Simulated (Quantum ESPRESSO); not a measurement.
**CrCuO2: the choice of functional**

Two starts of CrCuO2 are run at each rung of the functional.

Method: LDA with U = 3.5 eV on Cr d and U = 6 eV on Cu d (ortho-atomic projectors); plane waves with GBRV 1.5 LDA potentials, no spin-orbit coupling (settings of the first rung), in Quantum ESPRESSO 7.5.

This is a report of a sequence of runs, with most program output left out.

### 1. Starting point

Symmetry: R-3m, No. 166, trigonal system. Conventional cell: a = 2.973 Å, b = 2.973 Å, c = 17.100 Å, α = 90.00°, β = 90.00°, γ = 120.00°. Nearest to Cr lie 6 O at 1.99 Å. Nearest to Cu lie 2 O at 1.85 Å. O has 1 Cu at 1.85 Å and 3 Cr at 1.99 Å nearest. Farther neighbours and most contacts between anions are not listed.

The cell comes from the Crystallography Open Database.

### 2. Rung 1, start ferro ++

pw.in reads:

```
&CONTROL
  calculation = 'scf'
  prefix = 'pwscf'
  outdir = './tmp'
  pseudo_dir = './pseudo'
  disk_io = 'nowf'
/
&SYSTEM
  ibrav = 0
  nat = 4
  ntyp = 3
  ecutwfc = 40
  ecutrho = 280
  nbnd = 33
  occupations = 'smearing'
  smearing = 'fd'
  degauss = 0.00734986
  nspin = 2
  starting_magnetization(1) = 0.2143
  starting_magnetization(2) = 0.0526
  starting_magnetization(3) = 0
/
&ELECTRONS
  conv_thr = 8d-09
  electron_maxstep = 150
  mixing_beta = 0.3
/
ATOMIC_SPECIES
Cr     51.9961 cr_lda_v1.5.uspp.F.UPF
Cu     63.5460 cu_lda_v1.2.uspp.F.UPF
O      15.9990 o_lda_v1.2.uspp.F.UPF
CELL_PARAMETERS bohr
   2.8094558295    1.6220400794   10.7714389104
  -2.8094558295    1.6220400794   10.7714389104
   0.0000000000   -3.2440801588   10.7714389104
ATOMIC_POSITIONS crystal
Cr      0.5000000000    0.5000000000    0.5000000000
Cu      0.0000000000    0.0000000000    0.0000000000
O       0.1079200000    0.1079200000    0.1079200000
O       0.8920800000    0.8920800000    0.8920800000
K_POINTS automatic
8 8 8 0 0 0
HUBBARD {ortho-atomic}
U Cr-3d 3.5000
U Cu-3d 6.0000
```

The run is started by

```sh
$ OMP_NUM_THREADS=1 mpirun -n 2 pw.x -nk 2 -in pw.in > pw.out
```

Wall time 3.1 min (2 MPI ranks of Arm Neoverse V1, shared host); peak memory 0.33 GiB; 6.3 min of CPU time.

Spin moment in the atom's sphere by atom:

```
atom  spin moment in the atom's sphere (μB)
 Cr1                                   2.50
 Cu2                                   0.00
  O3                                  -0.03
  O4                                  -0.03
```

Read from the output:

| Item | Value |
| --- | --- |
| magnetization | 3 μB |
| final state | ferromagnetic |

The typed signs were not kept.

### 3. Rung 1, start ferri +-

pw.in: that of step 2 with these lines changed.

```diff
@@ -13,3 +13,3 @@
   ecutrho = 280
-  nbnd = 33
+  nbnd = 32
   occupations = 'smearing'
@@ -19,3 +19,3 @@
   starting_magnetization(1) = 0.2143
-  starting_magnetization(2) = 0.0526
+  starting_magnetization(2) = -0.0526
   starting_magnetization(3) = 0
```

It took 3.1 min on 2 MPI ranks; peak memory 0.33 GiB.

Spin moment in the atom's sphere by atom:

| atom | spin moment in the atom's sphere (μB) |
| --- | --- |
| Cr1 | 2.50 |
| Cu2 | 0.00 |
| O3 | -0.03 |
| O4 | -0.03 |

This step gave:

- magnetization: 3 μB
- final state: ferromagnetic

The typed signs were not kept.

### 4. Rung 2, start ferro ++

pw.in: that of step 3 with these lines changed.

```diff
@@ -13,3 +13,3 @@
   ecutrho = 280
-  nbnd = 32
+  nbnd = 33
   occupations = 'smearing'
@@ -19,3 +19,3 @@
   starting_magnetization(1) = 0.2143
-  starting_magnetization(2) = -0.0526
+  starting_magnetization(2) = 0.0526
   starting_magnetization(3) = 0
@@ -28,5 +28,5 @@
 ATOMIC_SPECIES
-Cr     51.9961 cr_lda_v1.5.uspp.F.UPF
-Cu     63.5460 cu_lda_v1.2.uspp.F.UPF
-O      15.9990 o_lda_v1.2.uspp.F.UPF
+Cr     51.9961 cr_pbesol_v1.5.uspp.F.UPF
+Cu     63.5460 cu_pbesol_v1.2.uspp.F.UPF
+O      15.9990 o_pbesol_v1.2.uspp.F.UPF
 CELL_PARAMETERS bohr
```

The job ended after 3.2 min (2 MPI ranks; peak memory 0.36 GiB).

This step gave:

```yaml
magnetization: 3 μB
final_state: ferromagnetic
largest_moment: 2.503 μB
```

The typed signs were not kept.

### 5. Rung 2, start ferri +-

pw.in: that of step 4 with these lines changed.

```diff
@@ -13,3 +13,3 @@
   ecutrho = 280
-  nbnd = 33
+  nbnd = 32
   occupations = 'smearing'
@@ -19,3 +19,3 @@
   starting_magnetization(1) = 0.2143
-  starting_magnetization(2) = 0.0526
+  starting_magnetization(2) = -0.0526
   starting_magnetization(3) = 0
```

Elapsed: 3.3 min, on 2 MPI ranks; peak memory 0.36 GiB.

Read from the output:

| Quantity | Value |
| --- | --- |
| magnetization | 3 μB |
| final state | ferromagnetic |
| largest moment | 2.503 μB |

The typed signs were not kept.

### 6. Rung 3, start ferro ++

pw.in: that of step 5 with these lines changed.

```diff
@@ -13,3 +13,3 @@
   ecutrho = 280
-  nbnd = 32
+  nbnd = 33
   occupations = 'smearing'
@@ -19,3 +19,3 @@
   starting_magnetization(1) = 0.2143
-  starting_magnetization(2) = -0.0526
+  starting_magnetization(2) = 0.0526
   starting_magnetization(3) = 0
@@ -28,5 +28,5 @@
 ATOMIC_SPECIES
-Cr     51.9961 cr_pbesol_v1.5.uspp.F.UPF
-Cu     63.5460 cu_pbesol_v1.2.uspp.F.UPF
-O      15.9990 o_pbesol_v1.2.uspp.F.UPF
+Cr     51.9961 cr_pbe_v1.5.uspp.F.UPF
+Cu     63.5460 cu_pbe_v1.2.uspp.F.UPF
+O      15.9990 o_pbe_v1.2.uspp.F.UPF
 CELL_PARAMETERS bohr
```

Elapsed: 3.2 min, on 2 MPI ranks; peak memory 0.36 GiB; 6.4 min of CPU time.

Numbers from this step:

```
magnetization  : 3 μB
final state    : ferromagnetic
largest moment : 2.502 μB
```

The typed signs were not kept.

### 7. Rung 3, start ferri +-

pw.in: that of step 6 with these lines changed.

```diff
@@ -13,3 +13,3 @@
   ecutrho = 280
-  nbnd = 33
+  nbnd = 32
   occupations = 'smearing'
@@ -19,3 +19,3 @@
   starting_magnetization(1) = 0.2143
-  starting_magnetization(2) = 0.0526
+  starting_magnetization(2) = -0.0526
   starting_magnetization(3) = 0
```

Run time: 3.1 min. Hardware: 2 MPI ranks; peak memory 0.36 GiB; 6.2 min of CPU time.

Read from the output:

```yaml
magnetization: 3 μB
final_state: ferromagnetic
largest_moment: 2.503 μB
```

The typed signs were not kept.

### 8. Rung 4, start ferro ++

pw.in: that of step 7 with these lines changed.

```diff
@@ -13,3 +13,4 @@
   ecutrho = 280
-  nbnd = 32
+  nbnd = 33
+  input_dft = 'wc'
   occupations = 'smearing'
@@ -19,3 +20,3 @@
   starting_magnetization(1) = 0.2143
-  starting_magnetization(2) = -0.0526
+  starting_magnetization(2) = 0.0526
   starting_magnetization(3) = 0
```

The job ended after 3.4 min (2 MPI ranks; peak memory 0.36 GiB).

This step gave:

```
magnetization  : 3 μB
final state    : ferromagnetic
largest moment : 2.495 μB
```

The typed signs were not kept.

### 9. Rung 4, start ferri +-

pw.in: that of step 8 with these lines changed.

```diff
@@ -13,3 +13,3 @@
   ecutrho = 280
-  nbnd = 33
+  nbnd = 32
   input_dft = 'wc'
@@ -20,3 +20,3 @@
   starting_magnetization(1) = 0.2143
-  starting_magnetization(2) = 0.0526
+  starting_magnetization(2) = -0.0526
   starting_magnetization(3) = 0
```

Wall time 3.3 min (2 MPI ranks); peak memory 0.36 GiB.

Read from the output:

```yaml
magnetization: 3 μB
final_state: ferromagnetic
largest_moment: 2.495 μB
```

The typed signs were not kept.

### 10. Rung 5, start ferro ++

pw.in: that of step 9 with these lines changed.

```diff
@@ -13,4 +13,4 @@
   ecutrho = 280
-  nbnd = 32
-  input_dft = 'wc'
+  nbnd = 33
+  input_dft = 'revpbe'
   occupations = 'smearing'
@@ -20,3 +20,3 @@
   starting_magnetization(1) = 0.2143
-  starting_magnetization(2) = -0.0526
+  starting_magnetization(2) = 0.0526
   starting_magnetization(3) = 0
```

It took 3.2 min on 2 MPI ranks; peak memory 0.37 GiB; 6.4 min of CPU time.

This step gave:

```
magnetization  : 3 μB
final state    : ferromagnetic
largest moment : 2.509 μB
```

The typed signs were not kept.

### 11. Rung 5, start ferri +-

pw.in: that of step 10 with these lines changed.

```diff
@@ -13,3 +13,3 @@
   ecutrho = 280
-  nbnd = 33
+  nbnd = 32
   input_dft = 'revpbe'
@@ -20,3 +20,3 @@
   starting_magnetization(1) = 0.2143
-  starting_magnetization(2) = 0.0526
+  starting_magnetization(2) = -0.0526
   starting_magnetization(3) = 0
```

The job ended after 3.1 min (2 MPI ranks; peak memory 0.36 GiB; 6.1 min of CPU time).

Numbers from this step:

```
magnetization  : 3 μB
final state    : ferromagnetic
largest moment : 2.509 μB
```

The typed signs were not kept.

### 12. Rung 6, start ferro ++

pw.in: that of step 11 with these lines changed.

```diff
@@ -13,4 +13,4 @@
   ecutrho = 280
-  nbnd = 32
-  input_dft = 'revpbe'
+  nbnd = 33
+  input_dft = 'rpbe'
   occupations = 'smearing'
@@ -20,3 +20,3 @@
   starting_magnetization(1) = 0.2143
-  starting_magnetization(2) = -0.0526
+  starting_magnetization(2) = 0.0526
   starting_magnetization(3) = 0
```

Elapsed: 3.2 min, on 2 MPI ranks; peak memory 0.36 GiB.

This step gave:

```
magnetization  : 3 μB
final state    : ferromagnetic
largest moment : 2.512 μB
```

The typed signs were not kept.

### 13. Rung 6, start ferri +-

pw.in: that of step 12 with these lines changed.

```diff
@@ -13,3 +13,3 @@
   ecutrho = 280
-  nbnd = 33
+  nbnd = 32
   input_dft = 'rpbe'
@@ -20,3 +20,3 @@
   starting_magnetization(1) = 0.2143
-  starting_magnetization(2) = 0.0526
+  starting_magnetization(2) = -0.0526
   starting_magnetization(3) = 0
```

Elapsed: 3.1 min, on 2 MPI ranks; peak memory 0.36 GiB.

Numbers from this step:

| Item | Value |
| --- | --- |
| magnetization | 3 μB |
| final state | ferromagnetic |
| largest moment | 2.512 μB |

The typed signs were not kept.

### 14. Side by side

Ladder, by row:

```
rung  functional       potentials  state from the first start  state from the second start  second less first (meV a seeded atom)  moment, first (μB)  moment, second (μB)  CPU time (s)
   1         LDA     GBRV 1.5 LDA               ferromagnetic                ferromagnetic                                      0               2.496                2.496         742.6
   2      PBEsol  GBRV 1.5 PBEsol               ferromagnetic                ferromagnetic                                      0               2.503                2.503         779.2
   3         PBE     GBRV 1.5 PBE               ferromagnetic                ferromagnetic                                      0               2.502                2.503           753
   4          WC     GBRV 1.5 PBE               ferromagnetic                ferromagnetic                                      0               2.495                2.495         800.4
   5      revPBE     GBRV 1.5 PBE               ferromagnetic                ferromagnetic                                      0               2.509                2.509         751.2
   6        RPBE     GBRV 1.5 PBE               ferromagnetic                ferromagnetic                                      0               2.512                2.512         754.5
```

### 15. Summary of results

- range of the largest moment, first start: 2.50 to 2.51 μB; second start 2.50 to 2.51 μB
- range of CPU time: 12 min to 13 min

What this shows: The two starts end within 0.5 meV of each other at every rung, so their difference tests nothing. The largest moment of the first start stays within 0.03 μB over the ladder. Rungs 4, 5 and 6 use pseudopotentials made with another functional. Energies are free energies at an electronic temperature of 1160 K, which lowers moments and differences where the moments are itinerant.

[Logs and program files are shortened in this print: banners, set-up blocks, solver, clock and traceback lines can be left out without a mark of their own.]

[Logs are printed without paths, hosts, clocks, repeated set-up lines and the standing remarks that a program may print on its own settings, such as how far it seeks lower states.]

[Hosts, paths, dates, database ids (printed as entryN), source tags and the programs' standing remarks are cut or masked in the printed files.]

[Where a cell is said to come from a database of computed structures, the database is the Materials Project.]
